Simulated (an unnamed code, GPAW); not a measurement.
# NiS2 (model structure) sheet: optical absorption

A sheet has no bulk dielectric constant, so the results for NiS2 (model structure) are given per area. The structure is a model built here, which may or may not match a known phase. The cell is first relaxed with the unnamed code.

Program: GPAW 26.7.0. Level of theory: DFT, RPBE, plane-wave PAW (GPAW data sets), scalar-relativistic, RPA, optical limit. Results are calculated unless marked as measured.

### Step 1. The structure

The cell holds 3 atoms: 1 Ni and 2 S. Its edges and angles: a = 3.573 Å, b = 3.573 Å, c = 28.647 Å, α = 90.0°, β = 90.0°, γ = 60.0°. All O replaced by S in a single layer of NiO2. Vacuum lies along c. The height across the vacuum is the one that the program set for its solve, not the one typed.

### Step 2. Relaxation

Spectra hang on bond lengths, so the cell is first brought to its minimum.

This step: DFT, RPBE, plane-wave PAW, default files, scalar-relativistic, relaxation (unnamed code).

The input, input.yaml:

```yaml
crystal:
  lattice:
    - [3.5732378597, 0.0, 0.0]
    - [1.7866189298, 3.0945147603, 0.0]
    - [0.0, 0.0, 17.90212731]
  atoms:
    - { symbol: Ni, position: [0.3333333333, 0.3333333333, 0.5], spin: 1.0 }
    - { symbol: S, position: [0.0, 0.0, 0.5676938] }
    - { symbol: S, position: [0.6666666667, 0.6666666667, 0.4323062] }
  periodic: [true, true, false]
magnetization:
  spin_polarized: true
kpoints:
  mp_grid: { grid: [7, 7, 1] }
scf:
  occupations: { method: fermi_dirac, width: 0.05 }
hamiltonian:
  xc: rpbe
output:
  forces: true
  stress: true
  write_density: true
  write_potential: true
  elf: true
  volumetric_format: npy
relax:
  f_tol: 0.02
  max_steps: 50
  cell: {}
```

The run is started by

```console
$ dft run input.yaml --threads 1 --pin off --max-ram 4096MiB --backend cpu --events-out ev --progress --plain --runs-dir out
```

Numbers of over 12 decimals in the logs are rounded to 6 here.

The program printed:

```text
Warning: crystal.periodic: the lattice vector that does not repeat stood 0.000° off the slab's normal, 17.902 Å along it as the deck builds it. The run solves the slab on a vector along the normal, 28.647 Å long, with every atom where it was (on the deck's vector they left 15.48 Å outside them, and the widest stretch free of ions among them is 1.21 Å). A fractional position that the run reports is one of the run's ce [...]
crystal.periodic: the lattice vector that does not repeat stood 0.000° off the slab's normal, 17.902 Å along it as the deck builds it. The run solves the slab on a vector along the normal, 28.647 Å long, with every atom where it was (on the deck's vector they left 15.48 Å outside them, and the widest stretch free of ions among them is 1.21 Å). A fractional position that the run reports is one of the run's cell, which [...]
Engine: dft, aarch64-unknown-linux-gnu
Pseudopotentials: kind: paw
Pseudopotential: Ni, paw, valence charge 18, recommended cutoff 420 eV (normal), Ni.paw
Pseudopotential: S, paw, valence charge 6, recommended cutoff 420 eV (normal), S.paw
Functional definition: RPBE
  parameter kappa = 0.804
  parameter beta = 0.066725
  exchange = rpbe_x(kappa = kappa, mu = beta*pi^2/3)
  correlation = pbe_c(beta = beta)
Crystal: 3 atoms, lattice volume = 316.767 Å³
Basis set: ecut = 420 eV, 6113 PW (Γ), exchange–correlation on 48×48×384 points (8 copies of the dense FFT grid, shifted against one another)
Bands: 20, of which v1, the nominal top of the filled ones, is band 15 counted from 1 (14 counted from 0)
Symmetry: 12 space group operations
Space group: P-3m1 (ITA 164), of the structure as read, at distance tolerance 6.8e-5 Å
Magnetic group: BNS 164.85 (UNI 1315), of the structure as read, at distance tolerance 6.8e-5 Å
k-points: 8 of 49
Non-local potential: Ni, projectors of the file, l = 0: 3, l = 1: 2, l = 2: 3, l = 3: 1
Non-local potential: S, projectors of the file, l = 0: 2, l = 1: 2, l = 2: 2
PAW form: soft (Blöchl's): semilocal exchange-correlation on the pseudo side does not see the compensation charge
PAW frozen core: Ni, regenerated for the run's functional, and the local potential with it (the file was generated under x = pbe(κ = 0.804, μ = 0.219515), c = pbe(β = 0.066725))
PAW frozen core: S, regenerated for the run's functional, and the local potential with it (the file was generated under x = pbe(κ = 0.804, μ = 0.219515), c = pbe(β = 0.066725))
PAW one-centre angular grid: Ni, 590 points (default); XC on 64 Gauss nodes
PAW one-centre angular grid: S, 110 points (default); XC on 64 Gauss nodes
Initial density: superposition of atomic densities (neutral atoms: chi_scale 0, normalization atom)
Starting moments: Σ|m| = 1 μB on 1 of 3 sites
Initial wavefunctions: pseudopotential atomic-orbital guess
Functional: x = rpbe, c = pbe(β = 0.066725)
iter 1 solved again at ethr=1.48e-3 eV; its pass at ethr=3.10e-3 eV (dr2=4.44e-1 eV) is discarded
SCF iter   1: F=—  HF=-7655.152289 eV  |F-HF|=—  |Δ(HF+E_count)|=         —  Δρ=1.73e-2 (↑1.73e-2 ↓1.65e-2)  dr2=4.56e-1  dr2_m=4.66e-1  M=0.044 μB ∫|m|=0.922 μB  β_m=0.30  ethr=1.48e-3  ⟨swp⟩=1.1  Hψ=2969  notcnv=0
Mixer restart at iter 1: flushing history
preconditioner: auto → none  [insulator: Δε(μ)=0.198 eV  Ē_g=8.669 eV  σ=0.050 eV  W_gap=0.76  n_scr=16 (ndim 8)  ℏωp=9.8 eV  f_vac=0.780  D(μ)=0.80/eV (n_scr^D=6)  ε∞_Penn≈2.3]
SCF iter   2: F=—  HF=-7655.285546 eV  |F-HF|=—  |Δ(HF+E_count)|=   1.33e-1  Δρ=1.74e-2 (↑8.15e-3 ↓1.74e-2)  dr2=4.30e-1  dr2_m=3.28e-1  M=0.003 μB ∫|m|=0.831 μB  β_m=0.52  ethr=1.48e-3  ⟨swp⟩=3.0  Hψ=530  notcnv=0
SCF iter   3: F=—  HF=-7656.105054 eV  |F-HF|=—  |Δ(HF+E_count)|=   8.20e-1  Δρ=1.51e-2 (↑1.51e-2 ↓4.96e-3)  dr2=5.57e-1  dr2_m=1.73e-1  M=0.000 μB ∫|m|=0.680 μB  β_m=0.56  ethr=1.43e-3  ⟨swp⟩=4.9  Hψ=968  notcnv=0  defer=1
SCF iter   4: F=—  HF=-7656.168847 eV  |F-HF|=—  |Δ(HF+E_count)|=   6.38e-2  Δρ=6.38e-3 (↑1.55e-3 ↓6.38e-3)  dr2=1.44e-1  dr2_m=3.78e-2  M=-0.000 μB ∫|m|=0.418 μB  β_m=0.56  ethr=1.43e-3  ⟨swp⟩=2.8  Hψ=614  notcnv=0  defer=1
SCF iter   5: F=—  HF=-7656.192206 eV  |F-HF|=—  |Δ(HF+E_count)|=         —  Δρ=5.46e-3 (↑3.42e-3 ↓5.46e-3)  dr2=9.40e-3  dr2_m=5.55e-2  M=-0.000 μB ∫|m|=0.186 μB  β_m=0.56  ethr=4.81e-4  ⟨swp⟩=3.7  Hψ=656  notcnv=0  defer=2
SCF iter   6: F=—  HF=-7656.184621 eV  |F-HF|=—  |Δ(HF+E_count)|=   7.59e-3  Δρ=2.11e-3 (↑2.11e-3 ↓1.81e-3)  dr2=8.12e-3  dr2_m=9.40e-3  M=-0.000 μB ∫|m|=0.098 μB  β_m=0.72  ethr=3.13e-5  ⟨swp⟩=3.2  Hψ=798  notcnv=0
SCF iter   7: F=—  HF=-7656.189728 eV  |F-HF|=—  |Δ(HF+E_count)|=   5.11e-3  Δρ=1.23e-3 (↑1.23e-3 ↓2.12e-4)  dr2=4.65e-3  dr2_m=9.10e-4  M=-0.000 μB ∫|m|=0.027 μB  β_m=0.86  ethr=2.71e-5  ⟨swp⟩=2.6  Hψ=584  notcnv=0
SCF iter   8: F=—  HF=-7656.190026 eV  |F-HF|=—  |Δ(HF+E_count)|=   2.99e-4  Δρ=3.00e-4 (↑1.18e-4 ↓3.00e-4)  dr2=6.86e-4  dr2_m=4.08e-5  M=-0.000 μB ∫|m|=0.003 μB  β_m=0.69  ethr=1.55e-5  ⟨swp⟩=2.6  Hψ=529  notcnv=0
SCF iter   9: F=—  HF=-7656.190155 eV  |F-HF|=—  |Δ(HF+E_count)|=   1.28e-4  Δρ=2.16e-4 (↑4.35e-5 ↓2.16e-4)  dr2=1.94e-4  dr2_m=2.89e-5  M=-0.000 μB ∫|m|=0.002 μB  β_m=0.84  ethr=2.29e-6  ⟨swp⟩=2.2  Hψ=497  notcnv=0
SCF iter  10: F=—  HF=-7656.190214 eV  |F-HF|=—  |Δ(HF+E_count)|=   5.95e-5  Δρ=2.66e-5 (↑1.40e-5 ↓2.66e-5)  dr2=1.01e-6  dr2_m=1.09e-6  M=-0.000 μB ∫|m|=0.001 μB  β_m=0.92  ethr=6.46e-7  ⟨swp⟩=2.8  Hψ=585  notcnv=0
SCF iter  11: F=—  HF=-7656.190212 eV  |F-HF|=—  |Δ(HF+E_count)|=   1.61e-6  Δρ=6.81e-6 (↑3.53e-6 ↓6.81e-6)  dr2=3.54e-7  dr2_m=1.82e-8  M=-0.000 μB ∫|m|=0.000 μB  β_m=0.87  ethr=3.36e-9  ⟨swp⟩=3.3  Hψ=752  notcnv=0
SCF iter  12: F=—  HF=-7656.190213 eV  |F-HF|=—  |Δ(HF+E_count)|=   3.83e-8  Δρ=1.63e-6 (↑1.17e-6 ↓1.63e-6)  dr2=1.79e-8  dr2_m=1.02e-9  M=-0.000 μB ∫|m|=0.000 μB  β_m=0.85  ethr=1.18e-9  ⟨swp⟩=2.4  Hψ=501  notcnv=0
SCF iter  13: F=—  HF=-7656.190213 eV  |F-HF|=—  |Δ(HF+E_count)|=   1.14e-9  Δρ=4.33e-7 (↑4.06e-7 ↓4.33e-7)  dr2=1.37e-9  dr2_m=1.27e-10  M=-0.000 μB ∫|m|=0.000 μB  β_m=0.88  ethr=5.98e-11  ⟨swp⟩=3.1  Hψ=655  notcnv=0
SCF iter  14: F=-7656.190213 eV  HF=-7656.190213 eV  |F-HF|=5.79e-10  |Δ(HF+E_count)|=  2.56e-10  Δρ=2.35e-7 (↑2.15e-7 ↓2.35e-7)  dr2=6.60e-10  dr2_m=1.09e-11  M=-0.000 μB ∫|m|=0.000 μB  ethr=4.57e-12  ⟨swp⟩=7.6  Hψ=2227  notcnv=0
[...]
relax step   5: F+E_penalty+E_count = -7656.49806224 eV  Δ(F+E_penalty+E_count) = -1.505e-4 eV  max|allowed force component| = 4.493e-5 eV/Å  Δτ_max = 0.0012 Å  P = -0.001 N/m  Ω = 283.476 Å³  energy of the carried Pulay correction = +7.563e-4 eV  fix = [c, alpha, beta]  reactions: c -0.000 N/m  (8 SCF iters, dr2 threshold 5.37e-8 eV, accepted)
Initial wavefunctions: pseudopotential atomic-orbital guess (no wavefunctions were taken with the density)
iter 1 solved again at ethr=1.80e-6 eV; its pass at ethr=3.10e-3 eV (dr2=5.39e-4 eV) is discarded
SCF iter   1: F=—  HF=-7656.496932 eV  |F-HF|=—  |Δ(HF+E_count)|=         —  Δρ=1.02e-4 (↑1.02e-4 ↓1.02e-4)  dr2=9.29e-5  dr2_m=4.03e-12  M=0.000 μB ∫|m|=0.000 μB  β_m=0.65  ethr=1.80e-6  ⟨swp⟩=4.8  Hψ=3740  notcnv=0
preconditioner: auto → none  [insulator: Δε(μ)=0.753 eV  Ē_g=9.194 eV  σ=0.050 eV  W_gap=1.00  n_scr=16 (ndim 8)  ℏωp=10.3 eV  f_vac=0.786  D(μ)=0.00/eV (n_scr^D=0)  ε∞_Penn≈2.3]
SCF iter   2: F=—  HF=-7656.496906 eV  |F-HF|=—  |Δ(HF+E_count)|=   2.66e-5  Δρ=1.26e-4 (↑1.26e-4 ↓1.26e-4)  dr2=1.57e-4  dr2_m=8.30e-13  M=0.000 μB ∫|m|=0.000 μB  β_m=0.34  ethr=3.10e-7  ⟨swp⟩=3.2  Hψ=728  notcnv=0
SCF iter   3: F=—  HF=-7656.496907 eV  |F-HF|=—  |Δ(HF+E_count)|=   1.91e-6  Δρ=3.45e-5 (↑3.45e-5 ↓3.45e-5)  dr2=7.21e-6  dr2_m=1.03e-12  M=0.000 μB ∫|m|=0.000 μB  β_m=0.38  ethr=3.10e-7  ⟨swp⟩=2.9  Hψ=620  notcnv=0
SCF iter   4: F=—  HF=-7656.496912 eV  |F-HF|=—  |Δ(HF+E_count)|=   4.55e-6  Δρ=7.81e-6 (↑7.77e-6 ↓7.81e-6)  dr2=7.66e-7  dr2_m=4.44e-12  M=0.000 μB ∫|m|=0.000 μB  β_m=0.49  ethr=2.40e-8  ⟨swp⟩=1.9  Hψ=408  notcnv=0
SCF iter   5: F=—  HF=-7656.496919 eV  |F-HF|=—  |Δ(HF+E_count)|=   6.78e-6  Δρ=9.88e-6 (↑9.88e-6 ↓9.84e-6)  dr2=1.29e-6  dr2_m=1.98e-12  M=0.000 μB ∫|m|=0.000 μB  β_m=0.58  ethr=2.55e-9  ⟨swp⟩=3.2  Hψ=660  notcnv=0
SCF iter   6: F=—  HF=-7656.496923 eV  |F-HF|=—  |Δ(HF+E_count)|=   4.38e-6  Δρ=7.55e-6 (↑7.55e-6 ↓7.53e-6)  dr2=5.72e-7  dr2_m=6.47e-13  M=0.000 μB ∫|m|=0.000 μB  β_m=0.67  ethr=2.55e-9  ⟨swp⟩=2.6  Hψ=565  notcnv=0
SCF iter   7: F=—  HF=-7656.496925 eV  |F-HF|=—  |Δ(HF+E_count)|=   2.06e-6  Δρ=1.18e-6 (↑1.18e-6 ↓1.18e-6)  dr2=1.19e-8  dr2_m=1.32e-13  M=-0.000 μB ∫|m|=0.000 μB  β_m=0.84  ethr=1.91e-9  ⟨swp⟩=2.9  Hψ=698  notcnv=0
SCF iter   8: F=—  HF=-7656.496925 eV  |F-HF|=—  |Δ(HF+E_count)|=   8.52e-8  Δρ=5.77e-7 (↑5.77e-7 ↓5.71e-7)  dr2=2.68e-9  dr2_m=4.80e-14  M=0.000 μB ∫|m|=0.000 μB  β_m=0.74  ethr=3.96e-11  ⟨swp⟩=3.5  Hψ=764  notcnv=0
SCF iter   9: F=—  HF=-7656.496925 eV  |F-HF|=—  |Δ(HF+E_count)|=  4.78e-10  Δρ=5.82e-8 (↑5.53e-8 ↓5.82e-8)  dr2=4.52e-11  dr2_m=1.14e-14  M=0.000 μB ∫|m|=0.000 μB  β_m=0.77  ethr=8.93e-12  ⟨swp⟩=3.3  Hψ=659  notcnv=0
SCF iter  10: F=—  HF=-7656.496925 eV  |F-HF|=—  |Δ(HF+E_count)|=  4.76e-10  Δρ=6.24e-9 (↑5.57e-9 ↓6.24e-9)  dr2=2.16e-13  dr2_m=9.54e-15  M=-0.000 μB ∫|m|=0.000 μB  β_m=0.77  ethr=1.00e-12  ⟨swp⟩=2.4  Hψ=533  notcnv=0
SCF iter  11: F=-7656.496925 eV  HF=-7656.496925 eV  |F-HF|=7.28e-12  |Δ(HF+E_count)|=  1.82e-12  Δρ=2.61e-9 (↑2.43e-9 ↓2.61e-9)  dr2=8.20e-14  dr2_m=1.98e-16  M=-0.000 μB ∫|m|=0.000 μB  ethr=1.00e-12  ⟨swp⟩=8.6  Hψ=2021  notcnv=0
the starting moments were not kept: the SCF closed with an absolute magnetisation of 1.0e-8 μB, where they sum to 1 μB in size (1 site). That is at most 0.1 of that sum. Measured as dr2_m measures the in/out step, that magnetisation stands 1.8e-17 eV from none, at or under the dr2_threshold of 1.9e-11 eV: it is no larger than a step whose dr2_m would equal this threshold.
SCF 6 converged in 11 iterations: F = -7656.496925 eV  dr2 = 8.20e-14
relax step   6: F+E_penalty+E_count = -7656.49692530 eV  Δ(F+E_penalty+E_count) = +1.137e-3 eV  max|allowed force component| = 8.184e-5 eV/Å  Δτ_max = 0.0000 Å  P = +0.008 N/m  Ω = 283.476 Å³  fix = [c, alpha, beta]  reactions: c +0.000 N/m  stress off target by 7.74e-3 N/m on what of the cell is left free  SCF on the basis re-selected at this cell (its energy is not comparable with the rows above)  (11 SCF iters)
basis re-selected at this cell: Δ(F+E_penalty+E_count) = +1.137e-3 eV, ΔP = +0.008 N/m vs the last step (what re-selecting the basis moved, of the pressure what is left beyond the Pulay correction that the steps carried, after the strain that the cell walked since its last selection, with what the two solves' SCF thresholds leave and, on support functions, any second-order correction that the steps lacked; it is no m [...]
WARN: The input density's exchange-correlation potential varies sharply where the density is thin. Do not read a vacuum level from v_tot or v_xc, or from such a field of the output density. On a cell that repeats whose density bears no net charge and no dipole along the vacuum's axis use v_es (v_loc + v_h of the components); under efield.dipole_correction with no amplitude use v_es + v_field, which holds any external [...]
SCF converged after 11 iterations
Magnetization: -0.0000 μB (15.0000 up, 15.0000 down)
Absolute magnetization: 0.0000 μB (∫|ρ↑−ρ↓|, with the PAW one-centre terms)
Spin contamination: 0.0000 ħ² per cell (⟨S²⟩ above its minimum at these occupations)
Per-site moments (μB) at R_I (Å): [(1.4489543751289355e-9, 0.939711), (-1.2872466385670322e-9, 0.939711), (-1.2872466559814973e-9, 0.939711)]
Free energy (F): -7656.496925 eV
Harris-Foulkes:  -7656.496925 eV  (|F-HF|=7.28e-12)
Internal energy: -7656.496838 eV  (E = F + TS)
E sigma→0 (E₀):  -7656.496882 eV
Entropy (-TS):   -0.000087 eV (-0.029 meV/atom)
Fermi energy:    -5.475949 eV
--- Per-component energies (eV) ---
  E_band       = -868.880916
  E_kinetic    = 491.502824
  E_local      = -55447.455971  (includes V_loc(G=0)·N_el)
  E_nonlocal   = 686.598638
  E_hartree    = 27104.469886
  E_xc         = -278.293562
  E_vxc        = -282.426436  (∫ρ·V_xc dr)
  E_paw        = -2837.491367  (= ΣΔE_a)
  E_vpaw       = -526.040246  (= ΣTr[D̂ρ^β])
  E_aug_tail   = 0.000523  (compensation charges beyond the density's cutoff)
  E_ewald      = 22624.289671
  E_core_change = -0.117482  (= ΣΔE_core)
  E_smearing   = -0.000087  (= −TS)
  E_closure    = 0.000000  (closes the sum)
  Σ components = -7656.496925   (vs F -7656.496925, Δ=0.00e0)
--- Forces (eV/Å), atoms counted from 1 ---
  atom   1  Ni    -0.00000000     0.00000000     0.00000000
  atom   2  S     -0.00000000    -0.00000000     0.00008184
  atom   3  S     -0.00000000     0.00000000    -0.00008184
  max |Σ_I F_I| component: 2.02e-18 eV/Å
--- 2D stress c σ (N/m, compression-positive) ---
        0.007737      -0.000000      -0.000000
       -0.000000       0.007737       0.000000
       -0.000000       0.000000       0.000000
  P = ½ c Tr σ = 0.0077 N/m
--- Band table (eV; the first three rows and the last of 16) ---
  k-point 0 ↑: bands = [... 11 lower, -7.0242, -6.4419, -5.8162, -5.8162, -3.9847, -3.9847, -0.6642, -0.5009, ... 1 higher]
  k-point 1 ↑: bands = [... 11 lower, -7.3426, -6.4014, -6.1138, -6.0561, -4.7877, -4.0921, -0.2843, -0.1749, ... 1 higher]
  k-point 2 ↑: bands = [... 11 lower, -7.7030, -7.0669, -6.7477, -6.4265, -5.0200, -4.1516, 0.1349, 0.6769, ... 1 higher]
  k-point 7 ↓: bands = [... 11 lower, -8.2097, -7.8218, -7.3032, -6.9343, -5.0653, -4.6287, 1.2889, 2.1460, ... 1 higher]
  the weakly bound empty levels are not read free of the cell's end (no_gap_told)
--- Relaxed structure (5 steps of the walk, 5 accepted, 1 SCFs on fresh bases) ---
  F+E_penalty+E_count = -7656.49692530 eV   max|allowed force component| = 8.184e-5 eV/Å   (the final SCF, on the basis selected at the relaxed cell)
  cell:  # Å, volume = 283.4761 Å³
    - [3.380258, 2.7308548595061104e-11, 0]
    - [1.690129, 2.927390, 0]
    - [0, 0, 28.647452]
  atoms:
    - { symbol: Ni, position: [0.333333, 0.333333, 0.312456] }
    - { symbol: S, position: [0, 0, 0.353477] }
    - { symbol: S, position: [0.666667, 0.666667, 0.271435] }
```

Run time: 58 s. Hardware: 1 thread of Arm Neoverse V1, shared host; peak memory 0.54 GiB.

With the open boundary the program solves in a cell lengthened to 28.6 Å along the normal; volumes below are of that cell.

Relaxation path:

```
step  energy less that of the first step (eV)  largest force component (eV/Å)  volume (Å³)
   1                                   0.0000                          1.0154       316.77
   2                                  -0.2373                          0.3549       301.33
   3                                  -0.3000                          0.2185       279.08
   4                                  -0.3077                          0.0293       284.02
   5                                  -0.3078                          0.0000       283.48
  6*                                  -0.3067                          0.0001       283.48
```

Relaxation steps marked * repeat the geometry before them on a plane-wave basis chosen anew for their cell, so energy and pressure can jump there.

The run keeps the 12 symmetry operations that it works with, so distortions that break them were not tested.

```csv
cell as run,before,after,change
a (Å),3.573,3.380,-5.4 %
b (Å),3.573,3.380,-5.4 %
```

The atoms that moved most (Å, along periodic axes as changes of fractional coordinates times the final cell, across vacuum about the mean position):

```
atom     dx     dy      dz  length
  S2  0.000  0.000  -0.037   0.037
  S3  0.000  0.000   0.037   0.037
```

Final coordinates:

```
Ni S
1.0
     3.38026    0.00000    0.00000
     1.69013    2.92739    0.00000
     0.00000    0.00000   28.64745
Ni S
1 2
Direct
  0.33333 0.33333 0.31246
  0.00000 0.00000 0.35348
  0.66667 0.66667 0.27143
```

The relaxation ends with a largest force component of 8.2e-5 eV/Å. No moment survives the cycle: this start ends non-magnetic.

[end of part 1 of 2]

[Machine, clock and banner lines and Python warnings are left out of the logs.]

[Logs are printed without paths, hosts, clocks, repeated set-up lines and the standing remarks that a program may print on its own settings, such as how far it seeks lower states.]

[Hosts, paths, dates, database ids (printed as entryN), source tags and the programs' standing remarks are cut or masked in the printed files.]
